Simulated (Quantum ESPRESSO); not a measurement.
# GaN: the gap against the share of exact exchange, part 3 of 3

Aim: the gap of GaN for a series of mixing parameters, and the slope.

Quantum ESPRESSO 7.5; DFT PBE, scalar-relativistic, plane waves, PseudoDojo norm-conserving pseudopotentials, table sr-pbe-0.4.1-standard (the session's first sound run).

So far. Step 6 (Hybrid run, α = 0.15): At α = 0.15 the gap is 2.777 eV, +350 meV from α = 0.1.

## (7) Hybrid run, α = 0.2

Level of this step: DFT PBE0-type hybrid, scalar-relativistic, plane waves, PseudoDojo norm-conserving pseudopotentials, table sr-pbe-0.4.1-standard (Quantum ESPRESSO).

The geometry of step 6 again, with the exact exchange changed.

The input, scf.in:

```
&CONTROL
  calculation = 'scf'
  prefix      = 'x'
  outdir      = './tmp'
  pseudo_dir  = './pseudo'
  tprnfor     = .false.
  tstress     = .false.
/
&SYSTEM
  ibrav        = 0
  nat          = 2
  ntyp         = 2
  ecutwfc      = 84.0
  input_dft    = 'pbe0'
  occupations  = 'fixed'
  nbnd         = 11
  nqx1         = 4
  nqx2         = 4
  nqx3         = 4
  ecutfock     = 126
  exx_fraction = 0.2
/
&ELECTRONS
  conv_thr         = 1.0d-08
  mixing_beta      = 0.7
  electron_maxstep = 100
/
ATOMIC_SPECIES
 Ga     69.7230  Ga.upf
 N      14.0070  N.upf
CELL_PARAMETERS angstrom
     0.000000000    2.253501000    2.253501000
     2.253501000    0.000000000    2.253501000
     2.253501000    2.253501000    0.000000000
ATOMIC_POSITIONS crystal
 Ga     0.000000000   0.000000000   0.000000000
 N      0.250000000   0.250000000   0.250000000
K_POINTS automatic
 4 4 4 0 0 0
```

Command:

```bash
$ OMP_NUM_THREADS=1 mpirun -n 8 pw.x -nk 8 -in scf.in > scf.out
```

The log of the run:

```text
[banner, memory and clock lines left out]
Program PWSCF v.7.5

     IMPORTANT: XC functional enforced from input :
     Exchange-correlation= PBE0
                           (   6   4   8   4   0   0   0)
     EXX-fraction              =        0.25
     Any further DFT definition will be discarded
     Please, verify this is what you really want

     EXX fraction changed:   0.20
     Message from routine setup :
     BEWARE: nonlinear core correction is not consistent with hybrid XC
[...]
convergence has been achieved in   1 iterations

     Using ACE for calculation of exact exchange
     ACE projected onto    11 (nbndproj) and applied to    11 (nbnd) bands
     BEWARE: negative dexx:  -0.125E-08

!!   total energy              =    -168.35261119 Ry
     Harris-Foulkes estimate   =    -168.35261119 Ry
     est. exchange err (dexx)  =          1.3E-09 Ry
     - averaged Fock potential =       7.32805272 Ry
     + Fock energy (ACE)       =      -3.66402270 Ry

     EXX self-consistency reached

     XML data file, charge density, pseudopotentials, collected wavefunctions
```

Wall time 16 s (8 MPI ranks of Arm Neoverse V2, shared host); peak memory 0.21 GiB; 2.1 min of CPU time.

At α = 0.2 the gap is 3.132 eV, +354 meV from α = 0.15.

## (8) Hybrid run, α = 0.25

Against step 7, at the same geometry, the exact exchange changes.

scf.in, as its differences from that of step 7:

```diff
@@ -20,3 +20,3 @@
   ecutfock     = 126
-  exx_fraction = 0.2
+  exx_fraction = 0.25
 /
```

The log of the run:

```text
[banner, memory and clock lines left out]
Program PWSCF v.7.5

     IMPORTANT: XC functional enforced from input :
     Exchange-correlation= PBE0
                           (   6   4   8   4   0   0   0)
     EXX-fraction              =        0.25
     Any further DFT definition will be discarded
     Please, verify this is what you really want

     EXX fraction changed:   0.25
     Message from routine setup :
     BEWARE: nonlinear core correction is not consistent with hybrid XC
[...]
convergence has been achieved in   1 iterations

     Using ACE for calculation of exact exchange
     ACE projected onto    11 (nbndproj) and applied to    11 (nbnd) bands
     BEWARE: negative dexx:  -0.323E-08

!!   total energy              =    -167.00566463 Ry
     Harris-Foulkes estimate   =    -167.00566463 Ry
     est. exchange err (dexx)  =          3.2E-09 Ry
     - averaged Fock potential =       9.14954943 Ry
     + Fock energy (ACE)       =      -4.57477299 Ry

     EXX self-consistency reached

     XML data file, charge density, pseudopotentials, collected wavefunctions
```

Elapsed: 20 s, on 8 MPI ranks; peak memory 0.21 GiB.

At α = 0.25 the gap is 3.490 eV, +358 meV from α = 0.2.

## (9) Hybrid run, α = 0.3

Against step 8, at the same geometry, the exact exchange changes.

scf.in, as its differences from that of step 8:

```diff
@@ -20,3 +20,3 @@
   ecutfock     = 126
-  exx_fraction = 0.25
+  exx_fraction = 0.3
 /
```

The log of the run:

```text
[banner, memory and clock lines left out]
Program PWSCF v.7.5

     IMPORTANT: XC functional enforced from input :
     Exchange-correlation= PBE0
                           (   6   4   8   4   0   0   0)
     EXX-fraction              =        0.25
     Any further DFT definition will be discarded
     Please, verify this is what you really want

     EXX fraction changed:   0.30
     Message from routine setup :
     BEWARE: nonlinear core correction is not consistent with hybrid XC
[...]
convergence has been achieved in   1 iterations

     Using ACE for calculation of exact exchange
     ACE projected onto    11 (nbndproj) and applied to    11 (nbnd) bands
     BEWARE: negative dexx:  -0.301E-08

!!   total energy              =    -165.66020268 Ry
     Harris-Foulkes estimate   =    -165.66020269 Ry
     est. exchange err (dexx)  =          3.0E-09 Ry
     - averaged Fock potential =      10.96671016 Ry
     + Fock energy (ACE)       =      -5.48334961 Ry

     EXX self-consistency reached

     XML data file, charge density, pseudopotentials, collected wavefunctions
```

It took 19 s on 8 MPI ranks; peak memory 0.21 GiB.

At α = 0.3 the gap is 3.851 eV, +362 meV from α = 0.25.

## (10) Hybrid run, α = 0.35

The geometry of step 9 again, with the exact exchange changed.

scf.in, as its differences from that of step 9:

```diff
@@ -20,3 +20,3 @@
   ecutfock     = 126
-  exx_fraction = 0.3
+  exx_fraction = 0.35
 /
```

The log of the run:

```text
[banner, memory and clock lines left out]
Program PWSCF v.7.5

     IMPORTANT: XC functional enforced from input :
     Exchange-correlation= PBE0
                           (   6   4   8   4   0   0   0)
     EXX-fraction              =        0.25
     Any further DFT definition will be discarded
     Please, verify this is what you really want

     EXX fraction changed:   0.35
     Message from routine setup :
     BEWARE: nonlinear core correction is not consistent with hybrid XC
[...]
estimated scf accuracy    <          3.7E-09 Ry

     convergence has been achieved in   2 iterations

     Using ACE for calculation of exact exchange
     ACE projected onto    11 (nbndproj) and applied to    11 (nbnd) bands

!!   total energy              =    -164.31622763 Ry
     Harris-Foulkes estimate   =    -164.31622763 Ry
     est. exchange err (dexx)  =          4.5E-09 Ry
     - averaged Fock potential =      12.77951285 Ry
     + Fock energy (ACE)       =      -6.38975847 Ry

     EXX self-consistency reached

     XML data file, charge density, pseudopotentials, collected wavefunctions
```

Elapsed: 19 s, on 8 MPI ranks; peak memory 0.21 GiB.

At α = 0.35 the gap is 4.217 eV, +365 meV from α = 0.3.

## (11) Hybrid run, α = 0.4

Against step 10, at the same geometry, the exact exchange changes.

scf.in, as its differences from that of step 10:

```diff
@@ -20,3 +20,3 @@
   ecutfock     = 126
-  exx_fraction = 0.35
+  exx_fraction = 0.4
 /
```

The log of the run:

```text
[banner, memory and clock lines left out]
Program PWSCF v.7.5

     IMPORTANT: XC functional enforced from input :
     Exchange-correlation= PBE0
                           (   6   4   8   4   0   0   0)
     EXX-fraction              =        0.25
     Any further DFT definition will be discarded
     Please, verify this is what you really want

     EXX fraction changed:   0.40
     Message from routine setup :
     BEWARE: nonlinear core correction is not consistent with hybrid XC
[...]
convergence has been achieved in   1 iterations

     Using ACE for calculation of exact exchange
     ACE projected onto    11 (nbndproj) and applied to    11 (nbnd) bands
     BEWARE: negative dexx:  -0.577E-08

!!   total energy              =    -162.97374224 Ry
     Harris-Foulkes estimate   =    -162.97374224 Ry
     est. exchange err (dexx)  =          5.8E-09 Ry
     - averaged Fock potential =      14.58781993 Ry
     + Fock energy (ACE)       =      -7.29390471 Ry

     EXX self-consistency reached

     XML data file, charge density, pseudopotentials, collected wavefunctions
```

The job ended after 21 s (8 MPI ranks; peak memory 0.21 GiB).

At α = 0.4 the gap is 4.585 eV, +368 meV from α = 0.35.

## (12) Hybrid run, α = 0.45

The geometry of step 11 again, with the exact exchange changed.

scf.in, as its differences from that of step 11:

```diff
@@ -20,3 +20,3 @@
   ecutfock     = 126
-  exx_fraction = 0.4
+  exx_fraction = 0.45
 /
```

The log of the run:

```text
[banner, memory and clock lines left out]
Program PWSCF v.7.5

     IMPORTANT: XC functional enforced from input :
     Exchange-correlation= PBE0
                           (   6   4   8   4   0   0   0)
     EXX-fraction              =        0.25
     Any further DFT definition will be discarded
     Please, verify this is what you really want

     EXX fraction changed:   0.45
     Message from routine setup :
     BEWARE: nonlinear core correction is not consistent with hybrid XC
[...]
convergence has been achieved in   2 iterations

     Using ACE for calculation of exact exchange
     ACE projected onto    11 (nbndproj) and applied to    11 (nbnd) bands
     BEWARE: negative dexx:  -0.555E-09

!!   total energy              =    -161.63274972 Ry
     Harris-Foulkes estimate   =    -161.63274973 Ry
     est. exchange err (dexx)  =          5.6E-10 Ry
     - averaged Fock potential =      16.39168869 Ry
     + Fock energy (ACE)       =      -8.19584653 Ry

     EXX self-consistency reached

     XML data file, charge density, pseudopotentials, collected wavefunctions
```

It took 22 s on 8 MPI ranks; peak memory 0.21 GiB.

At α = 0.45 the gap is 4.956 eV, +371 meV from α = 0.4.

## (13) Outcome

- α = 0.01: gap 1.807 eV
- α = 0.05: gap 2.081 eV
- α = 0.1: gap 2.427 eV
- α = 0.15: gap 2.777 eV
- α = 0.2: gap 3.132 eV
- α = 0.25: gap 3.490 eV
- α = 0.3: gap 3.851 eV
- α = 0.35: gap 4.217 eV
- α = 0.4: gap 4.585 eV
- α = 0.45: gap 4.956 eV

In words: The gap grows almost linearly with the share α of exact exchange: E_g = 1.71 eV + 7.16 eV · α, with a largest miss of 21 meV. The exchange is unscreened, so its long-range part is mixed in too and converges slowly with the mesh. The gap is read on the 4×4×4 mesh, with exchange summed on 4×4×4 points; an extremum off the mesh would lower it, and a coarse exchange sum shifts gap and slope. Total energies of these runs are not comparable with the semilocal one. The pseudopotentials and their core corrections were made with PBE. Spin–orbit coupling is left out.

[Launcher and loader lines and one remark on files are left out of these logs.]

[Logs are printed without paths, hosts, clocks, repeated set-up lines and the standing remarks that a program may print on its own settings, such as how far it seeks lower states.]

[Hosts, paths, dates, database ids (printed as entryN), source tags and the programs' standing remarks are cut or masked in the printed files.]
